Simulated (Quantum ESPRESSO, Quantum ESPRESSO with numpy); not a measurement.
# MgS: deformation potentials from strained cells, part 2 of 2

What does a small strain do to the gap and valleys of MgS? The cell was relaxed beforehand at this level; its volume lies 0.9 % under that of the starting entry.

Quantum ESPRESSO 7.5; DFT PBEsol, scalar-relativistic, plane waves, GBRV ultrasoft pseudopotentials.

So far. Step 6 (Ground state of the strained cell: uniform, -1 %): The run ends at a pressure of 1.86 GPa. Step 8 (Ground state of the strained cell: along z, +1 %): The run ends at a pressure of -0.56 GPa.

### Step 10. Ground state of the strained cell: along z, -1 %

The same strain reversed: the difference of the two runs gives the linear term.

The cell differs from the one that the last finished run ended in (a 4.014 → 3.974 Å, b 4.014 → 3.974 Å, α 60.2 → 59.8°, β 60.2 → 59.8°, γ 59.7 → 60.3°).

scf.in

```
&control
   calculation = 'scf'
   prefix = 'x'
   outdir = './tmp'
   pseudo_dir = './pseudo'
   tprnfor = .true.
   tstress = .true.
/
&system
   ibrav = 0
   nat = 2
   ntyp = 2
   ecutwfc = 45.0
   ecutrho = 270.0
   occupations = 'fixed'
   nbnd = 10
/
&electrons
   conv_thr = 1.0d-10
   mixing_beta = 0.7
   electron_maxstep = 100
/
ATOMIC_SPECIES
 Mg     24.3050  Mg.upf
 S      32.0600  S.upf
CELL_PARAMETERS angstrom
     0.000000000    2.824188178    2.795946296
     2.824188178    0.000000000    2.795946296
     2.824188178    2.824188178    0.000000000
ATOMIC_POSITIONS crystal
 Mg     0.000000000   0.000000000   0.000000000
 S      0.750000000   0.750000000   0.750000000
K_POINTS automatic
 6 6 6 0 0 0
```

On the command line:

```
$ OMP_NUM_THREADS=1 mpirun -n 4 pw.x -nk 4 -in scf.in > scf.out
```

Log:

```text
[banner, memory and clock lines left out]
Program PWSCF v.7.5

     Message from routine setup:
     using ibrav=0 with symmetry is DISCOURAGED, use correct ibrav instead

     G-vector sticks info

     bravais-lattice index     =            0
     lattice parameter (alat)  =       7.5099  a.u.
     unit-cell volume          =     300.9835 (a.u.)^3
     number of atoms/cell      =            2
     number of atomic types    =            2
     number of electrons       =        16.00
[...]
atom    2 type  2   force =     0.00000000    0.00000000    0.00000000

     Total force =     0.000000     Total SCF correction =     0.000000

     Computing stress (Cartesian axis) and pressure

          total   stress  (Ry/bohr**3)                   (kbar)     P=        5.96
   0.00003647   0.00000000  -0.00000000            5.36        0.00       -0.00
   0.00000000   0.00003647   0.00000000            0.00        5.36        0.00
  -0.00000000   0.00000000   0.00004870           -0.00        0.00        7.16

     XML data file, charge density, pseudopotentials, collected wavefunctions
[key lines of the parts left out:]
!    total energy              =    -149.33461429 Ry
convergence has been achieved in   8 iterations
```

Wall time 3.7 s (4 MPI ranks of Arm Neoverse V2, shared host); peak memory 0.37 GiB.

The run ends at a pressure of 0.60 GPa.

### Step 11. Strained cell: along z, -1 %

bands.in

```
&control
  verbosity = 'high'
   calculation = 'bands'
   prefix = 'x'
   outdir = './tmp'
   pseudo_dir = './pseudo'
/
&system
  nbnd = 16
   ibrav = 0
   nat = 2
   ntyp = 2
   ecutwfc = 45.0
   ecutrho = 270.0
   occupations = 'fixed'
/
&electrons
  diago_full_acc = .true.
  diago_thr_init = 1.0d-9
   conv_thr = 1.0d-10
   mixing_beta = 0.7
   electron_maxstep = 100
/
ATOMIC_SPECIES
 Mg     24.3050  Mg.upf
 S      32.0600  S.upf
CELL_PARAMETERS angstrom
     0.000000000    2.824188178    2.795946296
     2.824188178    0.000000000    2.795946296
     2.824188178    2.824188178    0.000000000
ATOMIC_POSITIONS crystal
 Mg     0.000000000   0.000000000   0.000000000
 S      0.750000000   0.750000000   0.750000000
K_POINTS crystal
 5
   0.000000000  0.000000000  0.000000000 1
   0.000000000  0.500000000  0.500000000 1
   0.500000000  0.000000000  0.500000000 1
   0.500000000  0.500000000  0.000000000 1
   0.000000000  0.000000000  0.000000000 1
```

On the command line:

```
$ OMP_NUM_THREADS=1 mpirun -n 4 pw.x -nk 4 -in bands.in > bands.out
```

Log:

```text
[banner, memory and clock lines left out]
Program PWSCF v.7.5

     Atomic positions and unit cell read from directory:
     ./tmp/x.save/

     Message from routine setup:
     using ibrav=0 with symmetry is DISCOURAGED, use correct ibrav instead

     G-vector sticks info

     bravais-lattice index     =            0
     lattice parameter (alat)  =       7.5099  a.u.
     unit-cell volume          =     300.9835 (a.u.)^3
     number of atoms/cell      =            2
     number of atomic types    =            2
     number of electrons       =        16.00
[...]
k = 0.7036 0.0000 0.0000 (  1548 PWs)   bands (ev):

   -70.3002 -37.2676 -37.2675 -37.2657  -7.2875   0.1731   2.0360   2.0413
[...]
k = 0.0000 0.7036 0.0000 (  1548 PWs)   bands (ev):

[...]
k = 0.0000 0.0000 0.7107 (  1548 PWs)   bands (ev):

[...]
[... levels at further points cut ...]
          k = 0.0000 0.0000 0.0000 (  1471 PWs)   bands (ev):

   -70.3003 -37.2664 -37.2645 -37.2645  -8.2383   3.0788   3.0788   3.1047
     6.4646  10.9707  10.9707  10.9811  13.7457  13.9116  16.7855  16.8603

     XML data file, pseudopotentials, collected wavefunctions
```

The job ended after 1.5 s (4 MPI ranks; peak memory 0.37 GiB; 5.5 s of CPU time).

From the highest filled level of the list; bands 1 to 8 are filled. Levels at the listed points:

| k1 | k2 | k3 | band 6 (eV) | band 7 (eV) | band 8 (eV) | band 9 (eV) | band 10 (eV) | band 11 (eV) |
| --- | --- | --- | --- | --- | --- | --- | --- | --- |
| 0 | 0 | 0 | -0.0259 | -0.0259 | 0 | 3.36 | 7.866 | 7.866 |
| 0 | 0.5 | 0.5 | -2.932 | -1.069 | -1.063 | 3.686 | 5.561 | 11.13 |
| 0.5 | 0 | 0.5 | -2.932 | -1.069 | -1.063 | 3.686 | 5.561 | 11.13 |
| 0.5 | 0.5 | 0 | -2.884 | -1.115 | -1.115 | 3.663 | 5.489 | 11.25 |
| 0 | 0 | 0 | -0.0259 | -0.0259 | 0 | 3.36 | 7.866 | 7.866 |

### Step 12. Ground state of the strained cell: shear along [111], +1 %

A shear along [111] gives the trigonal potential and C44. The ions follow it, since the sublattices can shift against each other.

The cell differs from the one that the last finished run ended in (a 3.974 → 4.034 Å, b 3.974 → 4.034 Å, c 3.994 → 4.034 Å, α 59.8 → 58.7°, β 59.8 → 58.7°, γ 60.3 → 58.7°).

relax.in

```
&control
   calculation = 'relax'
   prefix = 'x'
   outdir = './tmp'
   pseudo_dir = './pseudo'
   tprnfor = .true.
   tstress = .true.
   forc_conv_thr = 1.5d-04
   etot_conv_thr = 1.0d-06
   nstep = 40
/
&system
   ibrav = 0
   nat = 2
   ntyp = 2
   ecutwfc = 45.0
   ecutrho = 270.0
   occupations = 'fixed'
   nbnd = 10
/
&electrons
   conv_thr = 1.0d-10
   mixing_beta = 0.7
   electron_maxstep = 100
/
&ions
/
ATOMIC_SPECIES
 Mg     24.3050  Mg.upf
 S      32.0600  S.upf
CELL_PARAMETERS angstrom
     0.056483764    2.852430060    2.852430060
     2.852430060    0.056483764    2.852430060
     2.852430060    2.852430060    0.056483764
ATOMIC_POSITIONS crystal
 Mg     0.000000000   0.000000000   0.000000000
 S      0.750000000   0.750000000   0.750000000
K_POINTS automatic
 6 6 6 0 0 0
```

On the command line:

```
$ OMP_NUM_THREADS=1 mpirun -n 4 pw.x -nk 4 -in relax.in > relax.out
```

Log:

```text
[banner, memory and clock lines left out]
Program PWSCF v.7.5

     Message from routine setup:
     using ibrav=0 with symmetry is DISCOURAGED, use correct ibrav instead

     G-vector sticks info

     bravais-lattice index     =            0
     lattice parameter (alat)  =       7.6238  a.u.
     unit-cell volume          =     303.9331 (a.u.)^3
     number of atoms/cell      =            2
     number of atomic types    =            2
     number of electrons       =        16.00
[...]
Gradient error          =      6.5E-07 Ry/Bohr

     bfgs converged in   6 scf cycles and   5 bfgs steps
     (criteria: energy <  1.0E-06 Ry, force <  1.5E-04 Ry/Bohr)

     End of BFGS Geometry Optimization

     Final energy             =    -149.3343455107 Ry

     File ./tmp/x.bfgs deleted, as requested
Begin final coordinates

ATOMIC_POSITIONS (crystal)
Mg              -0.0018638311       -0.0018638311       -0.0018638311
S                0.7518638311        0.7518638311        0.7518638311
End final coordinates

     XML data file, charge density, pseudopotentials, collected wavefunctions
[key lines of the parts left out:]
!    total energy              =    -149.33434551 Ry
convergence has been achieved in   5 iterations
```

Elapsed: 15 s, on 4 MPI ranks; peak memory 0.37 GiB.

The relaxation ends 1.9 meV an atom lower, with a largest force of 2.9e-5 eV/Å.

### Step 13. Strained cell: shear along [111], +1 %

bands.in: that of step 11 with these lines changed.

```diff
@@ -27,8 +27,8 @@
 CELL_PARAMETERS angstrom
-     0.000000000    2.824188178    2.795946296
-     2.824188178    0.000000000    2.795946296
-     2.824188178    2.824188178    0.000000000
+     0.056483764    2.852430060    2.852430060
+     2.852430060    0.056483764    2.852430060
+     2.852430060    2.852430060    0.056483764
 ATOMIC_POSITIONS crystal
- Mg     0.000000000   0.000000000   0.000000000
- S      0.750000000   0.750000000   0.750000000
+ Mg    -0.001863831  -0.001863831  -0.001863831
+ S      0.751863831   0.751863831   0.751863831
 K_POINTS crystal
```

On the command line:

```
$ OMP_NUM_THREADS=1 mpirun -n 4 pw.x -nk 4 -in bands.in > bands.out
```

Log:

```text
[banner, memory and clock lines left out]
Program PWSCF v.7.5

     Atomic positions and unit cell read from directory:
     ./tmp/x.save/

     Message from routine setup:
     using ibrav=0 with symmetry is DISCOURAGED, use correct ibrav instead

     G-vector sticks info

     bravais-lattice index     =            0
     lattice parameter (alat)  =       7.6238  a.u.
     unit-cell volume          =     303.9331 (a.u.)^3
     number of atoms/cell      =            2
     number of atomic types    =            2
     number of electrons       =        16.00
[...]
k = 0.7144-0.0071-0.0071 (  1564 PWs)   bands (ev):

   -70.4130 -37.3809 -37.3793 -37.3764  -7.3457   0.1391   1.8712   2.0443
[...]
k =-0.0071 0.7144-0.0071 (  1564 PWs)   bands (ev):

[...]
k =-0.0071-0.0071 0.7144 (  1564 PWs)   bands (ev):

[...]
[... levels at further points cut ...]
          k = 0.0000 0.0000 0.0000 (  1519 PWs)   bands (ev):

   -70.4131 -37.3782 -37.3782 -37.3751  -8.2833   2.8884   3.0726   3.0726
     6.3242  10.6232  11.0060  11.0060  13.7369  13.7369  16.5954  16.8034

     XML data file, pseudopotentials, collected wavefunctions
```

Wall time 1.6 s (4 MPI ranks); peak memory 0.37 GiB.

From the highest filled level of the list; bands 1 to 8 are filled. Levels at the listed points:

```csv
k1,k2,k3,band 6 (eV),band 7 (eV),band 8 (eV),band 9 (eV),band 10 (eV),band 11 (eV)
0,0,0,-0.1842,0,0,3.252,7.551,7.933
0,0.5,0.5,-2.933,-1.201,-1.028,3.63,5.487,10.98
0.5,0,0.5,-2.933,-1.201,-1.028,3.63,5.487,10.98
0.5,0.5,0,-2.933,-1.201,-1.028,3.63,5.487,10.98
0,0,0,-0.1842,0,0,3.252,7.551,7.933
```

### Step 14. Ground state of the strained cell: shear along [111], -1 %

The same strain reversed: the difference of the two runs gives the linear term.

The cell differs from the one that the last finished run ended in (a 4.034 → 3.954 Å, b 4.034 → 3.954 Å, c 4.034 → 3.954 Å, α 58.7 → 61.3°, β 58.7 → 61.3°, γ 58.7 → 61.3°).

relax.in: that of step 12 with these lines changed.

```diff
@@ -31,5 +31,5 @@
 CELL_PARAMETERS angstrom
-     0.056483764    2.852430060    2.852430060
-     2.852430060    0.056483764    2.852430060
-     2.852430060    2.852430060    0.056483764
+    -0.056483764    2.795946296    2.795946296
+     2.795946296   -0.056483764    2.795946296
+     2.795946296    2.795946296   -0.056483764
 ATOMIC_POSITIONS crystal
```

On the command line:

```
$ OMP_NUM_THREADS=1 mpirun -n 4 pw.x -nk 4 -in relax.in > relax.out
```

Log:

```text
[banner, memory and clock lines left out]
Program PWSCF v.7.5

     Message from routine setup:
     using ibrav=0 with symmetry is DISCOURAGED, use correct ibrav instead

     G-vector sticks info

     bravais-lattice index     =            0
     lattice parameter (alat)  =       7.4729  a.u.
     unit-cell volume          =     303.9319 (a.u.)^3
     number of atoms/cell      =            2
     number of atomic types    =            2
     number of electrons       =        16.00
[...]
Gradient error          =      9.4E-06 Ry/Bohr

     bfgs converged in   6 scf cycles and   5 bfgs steps
     (criteria: energy <  1.0E-06 Ry, force <  1.5E-04 Ry/Bohr)

     End of BFGS Geometry Optimization

     Final energy             =    -149.3343593818 Ry

     File ./tmp/x.bfgs deleted, as requested
Begin final coordinates

ATOMIC_POSITIONS (crystal)
Mg               0.0020487189        0.0020487189        0.0020487189
S                0.7479512811        0.7479512811        0.7479512811
End final coordinates

     XML data file, charge density, pseudopotentials, collected wavefunctions
[key lines of the parts left out:]
!    total energy              =    -149.33435938 Ry
convergence has been achieved in   3 iterations
```

It took 11 s on 4 MPI ranks; peak memory 0.37 GiB; 43 s of CPU time.

The relaxation ends 2.3 meV an atom lower, with a largest force of 4.2e-4 eV/Å.

### Step 15. Strained cell: shear along [111], -1 %

bands.in: that of step 13 with these lines changed.

```diff
@@ -27,8 +27,8 @@
 CELL_PARAMETERS angstrom
-     0.056483764    2.852430060    2.852430060
-     2.852430060    0.056483764    2.852430060
-     2.852430060    2.852430060    0.056483764
+    -0.056483764    2.795946296    2.795946296
+     2.795946296   -0.056483764    2.795946296
+     2.795946296    2.795946296   -0.056483764
 ATOMIC_POSITIONS crystal
- Mg    -0.001863831  -0.001863831  -0.001863831
- S      0.751863831   0.751863831   0.751863831
+ Mg     0.002048719   0.002048719   0.002048719
+ S      0.747951281   0.747951281   0.747951281
 K_POINTS crystal
```

On the command line:

```
$ OMP_NUM_THREADS=1 mpirun -n 4 pw.x -nk 4 -in bands.in > bands.out
```

Log:

```text
[banner, memory and clock lines left out]
Program PWSCF v.7.5

     Atomic positions and unit cell read from directory:
     ./tmp/x.save/

     Message from routine setup:
     using ibrav=0 with symmetry is DISCOURAGED, use correct ibrav instead

     G-vector sticks info

     bravais-lattice index     =            0
     lattice parameter (alat)  =       7.4729  a.u.
     unit-cell volume          =     303.9319 (a.u.)^3
     number of atoms/cell      =            2
     number of atomic types    =            2
     number of electrons       =        16.00
[...]
k = 0.7002 0.0071 0.0071 (  1554 PWs)   bands (ev):

   -70.4131 -37.3814 -37.3780 -37.3774  -7.3456   0.1392   1.8691   2.0467
[...]
k = 0.0071 0.7002 0.0071 (  1554 PWs)   bands (ev):

[...]
k = 0.0071 0.0071 0.7002 (  1554 PWs)   bands (ev):

[...]
[... levels at further points cut ...]
          k = 0.0000 0.0000 0.0000 (  1525 PWs)   bands (ev):

   -70.4132 -37.3793 -37.3763 -37.3763  -8.2832   2.9534   2.9534   3.1271
     6.3256  10.7401  10.7401  11.1537  13.7373  13.7373  16.6082  16.7864

     XML data file, pseudopotentials, collected wavefunctions
```

Wall time 1.3 s (4 MPI ranks); peak memory 0.37 GiB; 4.9 s of CPU time.

From the highest filled level of the list; bands 1 to 8 are filled. Levels at the listed points:

```csv
k1,k2,k3,band 6 (eV),band 7 (eV),band 8 (eV),band 9 (eV),band 10 (eV),band 11 (eV)
0,0,0,-0.1737,-0.1737,0,3.199,7.613,7.613
0,0.5,0.5,-2.988,-1.258,-1.08,3.575,5.433,10.93
0.5,0,0.5,-2.988,-1.258,-1.08,3.575,5.433,10.93
0.5,0.5,0,-2.988,-1.258,-1.08,3.575,5.433,10.93
0,0,0,-0.1737,-0.1737,0,3.199,7.613,7.613
```

### Step 16. Deformation potentials

Levels of different cells share no zero. Differences between bands need none; single edges are taken against the potential at the nuclei and a deep semicore band.

This step: DFT PBEsol, scalar-relativistic, plane waves, GBRV ultrasoft pseudopotentials (Quantum ESPRESSO with numpy post-processing).

Numbers from this step:

| Item | Value |
| --- | --- |
| bulk modulus | 58 GPa |
| conduction volume potential | -1.833 eV, from the deepest semicore band |
| valence volume potential | 3.029 eV, from the deepest semicore band |
| C11 | 70.8 GPa |
| C12 | 51.4 GPa |
| C44 | 28 GPa |
| shear deformation potential b | -0.873 eV (Bir-Pikus, valence band at Γ) |
| shear deformation potential d | -3.444 eV (Bir-Pikus, valence band at Γ) |
| Ξu of the X valleys | 2.265 eV, Herring-Vogt Xi_u of that conduction valley |
| effective acoustic potentials | 1.83, 6.07 eV, electrons and holes, as the scattering model takes them: the volume part, with a shear part where a uniaxial potential or b and d were obtained; below cubic symmetry the r.m.s. over the strain directions that were run, each counted once |
| volume deformation potential of the gap | -4.862 eV, dE_gap/dlnV |
| pressure coefficient of the gap | 83.8 meV/GPa |

Central differences at +-0.01; hydro per unit volume strain; trig: xy = yz = xz; mean over a degenerate set; potential at the nuclei: smooth potential under a Gaussian of 0.2 Å, mean over atoms; neither reference gives absolute potentials. Deformation, by row:

```
strain        band  point  kx (Å⁻¹)  ky (Å⁻¹)  kz (Å⁻¹)  dE/d(strain), from the electrostatic potential at the nuclei (eV)  the same from the deepest semicore band (eV)  lowest branch less the mean (eV)  highest branch less the mean (eV)
 hydro  conduction      Γ         0         0         0                                                             -2.916                                        -1.833                                 -                                  -
 hydro  conduction      X    -1.112         0         0                                                              2.816                                           3.9                                 -                                  -
 hydro     valence      Γ         0         0         0                                                              1.945                                         3.029                                 0                                  0
    zz  conduction      Γ         0         0         0                                                             -2.917                                        -1.829                                 -                                  -
    zz  conduction      X    -1.112         0         0                                                              2.058                                         3.146                                 -                                  -
    zz  conduction      X         0         0    -1.112                                                              4.323                                         5.411                                 -                                  -
    zz     valence      Γ         0         0         0                                                              1.944                                         3.032                            -1.745                              0.873
  trig  conduction      Γ         0         0         0                                                              -0.07                                        -0.074                                 -                                  -
  trig  conduction      X    -1.112         0         0                                                               0.01                                         0.007                                 -                                  -
  trig     valence      Γ         0         0         0                                                             -0.002                                        -0.005                            -11.93                              5.965
```

One per cent more volume, by uniform scaling, moves the gap of 3.33 eV by -49 meV.

### Step 17. What came out

| Property | Result |
| --- | --- |
| bulk modulus | 58 GPa |
| conduction volume potential | -1.833 eV, from the deepest semicore band |
| valence volume potential | 3.029 eV, from the deepest semicore band |
| C11 | 70.8 GPa |
| C12 | 51.4 GPa |
| C44 | 28 GPa |
| shear deformation potential b | -0.873 eV (Bir-Pikus, valence band at Γ) |
| shear deformation potential d | -3.444 eV (Bir-Pikus, valence band at Γ) |
| Ξu of the X valleys | 2.265 eV, Herring-Vogt Xi_u of that conduction valley |
| effective acoustic potentials | 1.83, 6.07 eV, electrons and holes, as the scattering model takes them: the volume part, with a shear part where a uniaxial potential or b and d were obtained; below cubic symmetry the r.m.s. over the strain directions that were run, each counted once |
| volume deformation potential of the gap | -4.862 eV, dE_gap/dlnV |
| pressure coefficient of the gap | 83.8 meV/GPa |

The gap changes by -4.86 eV per unit of uniform volume strain, and by 84 meV per GPa of hydrostatic pressure. Uniform shrinking of the cell opens the gap. Strain of the matching symmetry splits the higher X valleys, which are nearly empty at low doping. Differences between bands need no reference. Shifts of a single edge depend on the reference, and neither one used here is absolute. Without spin–orbit coupling the valence top is threefold; the coupling would split off one band and change the heavy-hole masses.

[Launcher and loader lines and one remark on files are left out of these logs.]

[Logs are printed without paths, hosts, clocks, repeated set-up lines and the standing remarks that a program may print on its own settings, such as how far it seeks lower states.]

[Hosts, paths, dates, database ids (printed as entryN), source tags and the programs' standing remarks are cut or masked in the printed files.]
